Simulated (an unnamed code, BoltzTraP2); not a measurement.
**Strain and the band edges of CdS (Greenockite)**

Wanted: volume and shear deformation potentials of CdS (Greenockite), with elastic constants from the same runs.

Calculated with the unnamed code; DFT PBE, scalar-relativistic, plane waves, PAW.

The database entry behind the starting cell differs from later determinations by our own check (about 0.35 % long), so it need not match the best structure at ambient conditions.

**1. Set-up**

The structure is hexagonal, space group P6_3mc (No. 186). The conventional cell has a = 4.150 Å, b = 4.150 Å, c = 6.737 Å, α = 90.00°, β = 90.00°, γ = 120.00°. Nearest to Cd lie 4 S at 2.53 to 2.54 Å. S has 4 Cd at 2.53 to 2.54 Å nearest. Farther neighbours and most contacts between anions are not listed.

**2. The cell as tabulated**

The cell keeps its given size, so that the results do not carry the functional's error in volume. The ions relax in it.

Input file input.yaml:

```yaml
crystal:
  lattice:
    - [4.15, 0.0, 0.0]
    - [-2.075, 3.594005, 0.0]
    - [0.0, 0.0, 6.737]
  atoms:
    - { symbol: Cd, position: [0.333333, 0.666667, 0.0] }
    - { symbol: Cd, position: [0.666667, 0.333333, 0.5] }
    - { symbol: S, position: [0.333333, 0.666667, 0.375] }
    - { symbol: S, position: [0.666667, 0.333333, 0.875] }
kpoints:
  mp_grid: { grid: [9, 9, 4] }
hamiltonian:
  xc: pbe
scf:
  occupations: { method: gaussian, width: 0.02 }
output:
  forces: true
  stress: true
  eigenvalues: true
  populations: true
relax:
  adjacent_minimum: "off"
  f_tol: 0.001
  max_steps: 60
```

On the command line:

```bash
$ dft run input.yaml --threads 2 --pin off --max-ram 5120MiB --backend cpu --events-out ev --progress --plain --runs-dir out
```

Numbers of over 12 decimals in the logs are rounded to 6 here.

What it wrote:

```text
[...]
atoms:
    - { symbol: Cd, position: [0.333333, 0.666667, -0.00103017] }
    - { symbol: Cd, position: [0.666667, 0.333333, 0.498970] }
    - { symbol: S, position: [0.333333, 0.666667, 0.376030] }
    - { symbol: S, position: [0.666667, 0.333333, 0.876030] }
--- Löwdin populations: 4 sites ---
  site symbol       q [e]
     0     Cd     18.7277
     1     Cd     18.7277
     2      S      7.0803
     3      S      7.0803
  spilling = 0.007387 (of n_electrons = 52.000000)
[key lines of the parts left out:]
SCF converged after 4 iterations
Free energy (F): -18315.639399 eV
Fermi energy:    7.329183 eV
P = ⅓ Tr σ = 2.0683 GPa (20.683 kbar)
```

Run time: 11 s. Hardware: 2 threads of Intel Xeon Platinum 8488C (Sapphire Rapids), shared host; peak memory 0.46 GiB; 21 s of CPU time.

Step by step:

```csv
step,energy less that of the first step (eV),largest force component (eV/Å)
1,0.0000,0.0681
2,-0.0008,0.0269
3,-0.0009,0.0006
4,-0.0009,0.0006
```

The run keeps the 12 symmetry operations that it works with, so distortions that break them were not tested.

Numbers from this step:

```yaml
free_energy: -18315.6394 eV
pressure: 2.068 GPa
energy_per_atom: -4578.9098 eV
volume_per_atom: 25.12 Å³
vbm_k: 0, 0, 0
cbm_k: 0, 0, 0
gap_on_the_ground_state_mesh: 1.200 eV
direct_gap_on_the_ground_state_mesh: 1.200 eV
```

The relaxation ends 0.2 meV an atom lower, with a largest force component of 6.3e-4 eV/Å.

**3. Curvature at the band edges**

The curvature is taken from levels at small steps around each extremum, in 13 directions and at two step lengths.

Input file input.yaml:

```yaml
crystal:
  lattice:
    - [4.1499997542, 0.0, 0.0]
    - [-2.0749998771, 3.5940052129, 0.0]
    - [0.0, 0.0, 6.737]
  atoms:
    - { symbol: Cd, position: [0.3333333333, 0.6666666667, -0.0010301667] }
    - { symbol: Cd, position: [0.6666666667, 0.3333333333, 0.4989698333] }
    - { symbol: S, position: [0.3333333333, 0.6666666667, 0.3760301667] }
    - { symbol: S, position: [0.6666666667, 0.3333333333, 0.8760301667] }
kpoints:
  mp_grid: { grid: [9, 9, 4] }
hamiltonian:
  xc: pbe
scf:
  occupations: { method: gaussian, width: 0.01 }
  n_extra_bands: 10
output:
  eigenvalues: true
  eigenstates:
    kpoints:
      - [0.0, 0.0, 0.0]
      - [0.005283944, -0.002641972, 0.0]
      - [0.0, 0.00457603, 0.0]
      - [0.0, 0.0, 0.008577815]
      - [0.003736312, 0.001367585, 0.0]
      - [0.003736312, -0.005103898, 0.0]
      - [0.003736312, -0.001868156, 0.006065431]
      - [0.003736312, -0.001868156, -0.006065431]
      [... 98 more points cut here ...]
checkpoint:
  read: start.run
  write: ck
  compress: false
  write_wavefunctions: false
  write_every: 100000
```

What it wrote:

```text
Warning: checkpoint.read: basis.xc_grid differs: saved 2, current 1 (points along each axis for each point of the dense box; where the key is left out runs that use forces, runs that use the stress, dielectric runs by a finite field, finite-displacement phonons, runs of phonons.displacement_patterns under a GGA or a meta-GGA, phonons by method: dfpt, dielectric runs by the response, runs on support functions, runs on [...]
[...]
--- Band table (eV; the first three rows and the last of 36) ---
  k-point 0: bands = [... 22 lower, 5.9852, 6.6920, 6.7289, 6.7289, 7.9292, 9.5010, 13.1894, 13.1894, ... 6 higher]
  k-point 1: bands = [... 22 lower, 6.0881, 6.0881, 6.6134, 6.6134, 8.8104, 9.5770, 13.0252, 13.2574, ... 6 higher]
  k-point 2: bands = [... 22 lower, 6.3444, 6.3444, 6.3444, 6.3444, 9.5640, 9.5640, 12.8910, 12.8910, ... 6 higher]
  k-point 35: bands = [... 22 lower, 4.3443, 4.3443, 5.6403, 5.6403, 11.1229, 11.1229, 12.8436, 12.8436, ... 6 higher]
[key lines of the parts left out:]
SCF converged after 2 iterations
Free energy (F): -18315.639445 eV
Fermi energy:    7.329104 eV
```

Wall time 11 s (2 threads); peak memory 0.49 GiB; 22 s of CPU time.

Numbers from this step:

| Item | Value |
| --- | --- |
| energy per atom | -4578.9099 eV |
| gap | 1.200 eV |
| least direct gap at the extrema | 1.200 eV |

Principal masses from central differences at 0.008 and 0.03 1/Å; none where several bands meet, where no mass tensor could be fitted or where the gap at the point is too small for a parabola. Band extrema:

```csv
band,point,k1,k2,k3,valleys in the zone,degeneracy,E - E_VBM (eV),direct gap there (eV),m1 (m_e),m2 (m_e),m3 (m_e),DOS mass of one valley (m_e),conductivity mass (m_e),non-parabolicity (1/eV)
conduction,Γ,0,0,0,1,1,1.2,1.2,0.124,0.132,0.132,0.129,0.129,-
valence,Γ,0,0,0,1,2,0,1.2,-,-,-,-,-,-
```

The refined gap is 1.200 eV, within a few meV of the value on the ground-state mesh.

**4. Strained cell: uniform, +0.5 %**

Uniform scaling of the cell gives the volume potentials and the stiffness against it.

The cell differs from the one that the last finished run ended in (a 4.150 → 4.171 Å, b 4.150 → 4.171 Å, c 6.737 → 6.771 Å).

Input file input.yaml:

```yaml
crystal:
  lattice:
    - [4.170749753, 0.0, 0.0]
    - [-2.0853748765, 3.6119752389, 0.0]
    - [0.0, 0.0, 6.770685]
  atoms:
    - { symbol: Cd, position: [0.3333333333, 0.6666666667, -0.0010301667] }
    - { symbol: Cd, position: [0.6666666667, 0.3333333333, 0.4989698333] }
    - { symbol: S, position: [0.3333333333, 0.6666666667, 0.3760301667] }
    - { symbol: S, position: [0.6666666667, 0.3333333333, 0.8760301667] }
kpoints:
  mp_grid: { grid: [6, 6, 4] }
hamiltonian:
  xc: pbe
scf:
  occupations: { method: gaussian, width: 0.01 }
  n_extra_bands: 8
output:
  forces: true
  stress: true
  eigenvalues: true
  eigenstates: { kpoints: [[0.0, 0.0, 0.0], [0.0, 0.0, 0.0]] }
  write_potential: true
  volumetric_format: npy
relax:
  adjacent_minimum: "off"
  f_tol: 0.002
  max_steps: 30
```

What it wrote:

```text
[...]
Crystal: 4 atoms, lattice volume = 101.998 Å³
Basis set: ecut = 420 eV, 1985 PW (Γ), exchange–correlation on 60×60×96 points (8 copies of the dense FFT grid, shifted against one another)
Bands: 34, of which v1, the nominal top of the filled ones, is band 26 counted from 1 (25 counted from 0)
Symmetry: 12 space group operations
[...]
--- Relaxed structure (2 steps of the walk, 2 accepted, 0 SCFs on fresh bases) ---
  F+E_penalty+E_count = -18315.65250594 eV   max|allowed force component| = 5.308e-5 eV/Å
  atoms:
    - { symbol: Cd, position: [0.333333, 0.666667, -0.0010301667] }
    - { symbol: Cd, position: [0.666667, 0.333333, 0.4989698333] }
    - { symbol: S, position: [0.333333, 0.666667, 0.3760301667] }
    - { symbol: S, position: [0.666667, 0.333333, 0.876030] }
[key lines of the parts left out:]
SCF converged after 3 iterations
Free energy (F): -18315.652506 eV
Fermi energy:    7.106223 eV
P = ⅓ Tr σ = 1.1664 GPa (11.664 kbar)
```

It took 3.9 s on 2 threads; peak memory 0.42 GiB; 7.5 s of CPU time.

Hardly anything moved in the relaxation; the energy changed by under 0.2 meV an atom.

From the run's Fermi level; bands 1 to 26 are filled. Levels at the listed points:

```csv
k1,k2,k3,band 24 (eV),band 25 (eV),band 26 (eV),band 27 (eV),band 28 (eV),band 29 (eV)
0,0,0,-0.6171,-0.5823,-0.5823,0.5823,2.169,5.878
0,0,0,-0.6171,-0.5823,-0.5823,0.5823,2.169,5.878
```

The pressure is 1.17 GPa.

**5. Strained cell: uniform, -0.5 %**

The opposite sign, so that central differences cancel the even orders.

The cell differs from the one that the last finished run ended in (a 4.171 → 4.129 Å, b 4.171 → 4.129 Å, c 6.771 → 6.703 Å).

input.yaml: that of step 4 with these lines changed.

```diff
@@ -2,5 +2,5 @@
   lattice:
-    - [4.170749753, 0.0, 0.0]
-    - [-2.0853748765, 3.6119752389, 0.0]
-    - [0.0, 0.0, 6.770685]
+    - [4.1292497554, 0.0, 0.0]
+    - [-2.0646248777, 3.5760351868, 0.0]
+    - [0.0, 0.0, 6.703315]
   atoms:
```

What it wrote:

```text
[...]
Crystal: 4 atoms, lattice volume = 98.983 Å³
Basis set: ecut = 420 eV, 1943 PW (Γ), exchange–correlation on 60×60×90 points (8 copies of the dense FFT grid, shifted against one another)
Bands: 34, of which v1, the nominal top of the filled ones, is band 26 counted from 1 (25 counted from 0)
Symmetry: 12 space group operations
[...]
--- Relaxed structure (2 steps of the walk, 2 accepted, 0 SCFs on fresh bases) ---
  F+E_penalty+E_count = -18315.61335987 eV   max|allowed force component| = 8.259e-4 eV/Å
  atoms:
    - { symbol: Cd, position: [0.333333, 0.666667, -0.0010301667] }
    - { symbol: Cd, position: [0.666667, 0.333333, 0.498970] }
    - { symbol: S, position: [0.333333, 0.666667, 0.3760301667] }
    - { symbol: S, position: [0.666667, 0.333333, 0.876030] }
[key lines of the parts left out:]
SCF converged after 2 iterations
Free energy (F): -18315.613360 eV
Fermi energy:    7.558806 eV
P = ⅓ Tr σ = 3.0441 GPa (30.441 kbar)
```

The job ended after 3.6 s (2 threads; peak memory 0.41 GiB).

No atom moved by 0.005 Å in the relaxation.

From the run's Fermi level; bands 1 to 26 are filled. Levels at the listed points:

```csv
k1,k2,k3,band 24 (eV),band 25 (eV),band 26 (eV),band 27 (eV),band 28 (eV),band 29 (eV)
0,0,0,-0.6571,-0.6173,-0.6173,0.6172,2.173,5.84
0,0,0,-0.6571,-0.6173,-0.6173,0.6172,2.173,5.84
```

The pressure is 3.04 GPa.

**6. Strained cell: along x, +0.5 %**

A stretch along x gives the potentials and stresses for that axis.

The cell differs from the one that the last finished run ended in (a 4.129 → 4.171 Å, b 4.129 → 4.155 Å, c 6.703 → 6.737 Å).

input.yaml: that of step 5 with these lines changed.

```diff
@@ -2,5 +2,5 @@
   lattice:
-    - [4.1292497554, 0.0, 0.0]
-    - [-2.0646248777, 3.5760351868, 0.0]
-    - [0.0, 0.0, 6.703315]
+    - [4.170749753, 0.0, 0.0]
+    - [-2.0853748765, 3.5940052129, 0.0]
+    - [0.0, 0.0, 6.737]
   atoms:
```

What it wrote:

```text
[...]
Crystal: 4 atoms, lattice volume = 100.986 Å³
Basis set: ecut = 420 eV, 1981 PW (Γ), exchange–correlation on 60×60×96 points (8 copies of the dense FFT grid, shifted against one another)
Bands: 34, of which v1, the nominal top of the filled ones, is band 26 counted from 1 (25 counted from 0)
Symmetry: 4 space group operations
[...]
--- Relaxed structure (3 steps of the walk, 3 accepted, 0 SCFs on fresh bases) ---
  F+E_penalty+E_count = -18315.64296440 eV   max|allowed force component| = 4.297e-4 eV/Å
  atoms:
    - { symbol: Cd, position: [0.333343, 0.666685, -0.00132381] }
    - { symbol: Cd, position: [0.666657, 0.333315, 0.498676] }
    - { symbol: S, position: [0.332550, 0.665100, 0.376324] }
    - { symbol: S, position: [0.667450, 0.334900, 0.876324] }
[key lines of the parts left out:]
SCF converged after 4 iterations
Free energy (F): -18315.642964 eV
Fermi energy:    7.258082 eV
P = ⅓ Tr σ = 1.7627 GPa (17.627 kbar)
```

Run time: 10 s. Hardware: 2 threads; peak memory 0.46 GiB.

Step by step:

```csv
step,energy less that of the first step (eV),largest force component (eV/Å)
1,0.0000,0.0327
2,-0.0002,0.0080
3,-0.0003,0.0004
```

Forces are held to the 4 operations that the run works with; a distortion that breaks them can't arise in this run.

The relaxed structure:

```xyz
4
Lattice="4.1707 0.0000 0.0000 -2.0854 3.5940 0.0000 0.0000 0.0000 6.7370" Properties=species:S:1:pos:R:3 pbc="T T T"
Cd    0.0000    2.3961   -0.0089
Cd    2.0854    1.1979    3.3596
S     0.0000    2.3904    2.5353
S     2.0854    1.2036    5.9038
```

From the run's Fermi level; bands 1 to 26 are filled. Levels at the listed points:

```csv
k1,k2,k3,band 24 (eV),band 25 (eV),band 26 (eV),band 27 (eV),band 28 (eV),band 29 (eV)
0,0,0,-0.6288,-0.6082,-0.592,0.592,2.149,5.831
0,0,0,-0.6288,-0.6082,-0.592,0.592,2.149,5.831
```

**7. Strained cell: along x, -0.5 %**

The opposite sign, so that central differences cancel the even orders.

The cell differs from the one that the last finished run ended in (a 4.171 → 4.129 Å, b 4.155 → 4.145 Å, γ 120.1 → 119.9°).

input.yaml: that of step 6 with these lines changed.

```diff
@@ -2,4 +2,4 @@
   lattice:
-    - [4.170749753, 0.0, 0.0]
-    - [-2.0853748765, 3.5940052129, 0.0]
+    - [4.1292497554, 0.0, 0.0]
+    - [-2.0646248777, 3.5940052129, 0.0]
     - [0.0, 0.0, 6.737]
```

What it wrote:

```text
[...]
Crystal: 4 atoms, lattice volume = 99.981 Å³
Basis set: ecut = 420 eV, 1953 PW (Γ), exchange–correlation on 60×60×96 points (8 copies of the dense FFT grid, shifted against one another)
Bands: 34, of which v1, the nominal top of the filled ones, is band 26 counted from 1 (25 counted from 0)
Symmetry: 4 space group operations
[...]
--- Relaxed structure (3 steps of the walk, 3 accepted, 0 SCFs on fresh bases) ---
  F+E_penalty+E_count = -18315.63019299 eV   max|allowed force component| = 3.659e-4 eV/Å
  atoms:
    - { symbol: Cd, position: [0.333313, 0.666627, -0.000718711] }
    - { symbol: Cd, position: [0.666687, 0.333373, 0.499281] }
    - { symbol: S, position: [0.334136, 0.668272, 0.375719] }
    - { symbol: S, position: [0.665864, 0.331728, 0.875719] }
[key lines of the parts left out:]
SCF converged after 4 iterations
Free energy (F): -18315.630193 eV
Fermi energy:    7.410679 eV
P = ⅓ Tr σ = 2.3875 GPa (23.875 kbar)
```

Wall time 9.7 s (2 threads); peak memory 0.46 GiB.

The steps of the relaxation:

```csv
step,energy less that of the first step (eV),largest force component (eV/Å)
1,0.0000,0.0345
2,-0.0003,0.0086
3,-0.0003,0.0004
```

Forces are held to the 4 operations that the run works with; a distortion that breaks them can't arise in this run.

The relaxed structure:

```
Cd S
1.0
     4.12925    0.00000    0.00000
    -2.06462    3.59401    0.00000
     0.00000    0.00000    6.73700
Cd S
2 2
Direct
  0.33331 0.66663 0.99928
  0.66669 0.33337 0.49928
  0.33414 0.66827 0.37572
  0.66586 0.33173 0.87572
```

From the run's Fermi level; bands 1 to 26 are filled. Levels at the listed points:

```csv
k1,k2,k3,band 24 (eV),band 25 (eV),band 26 (eV),band 27 (eV),band 28 (eV),band 29 (eV)
0,0,0,-0.6534,-0.6158,-0.5992,0.5992,2.186,5.838
0,0,0,-0.6534,-0.6158,-0.5992,0.5992,2.186,5.838
```

(Continued in part 2 of 2.)

[Launcher and loader lines and one remark on files are left out of these logs.]

[Logs are printed without paths, hosts, clocks, repeated set-up lines and the standing remarks that a program may print on its own settings, such as how far it seeks lower states.]

[Hosts, paths, dates, database ids (printed as entryN), source tags and the programs' standing remarks are cut or masked in the printed files.]
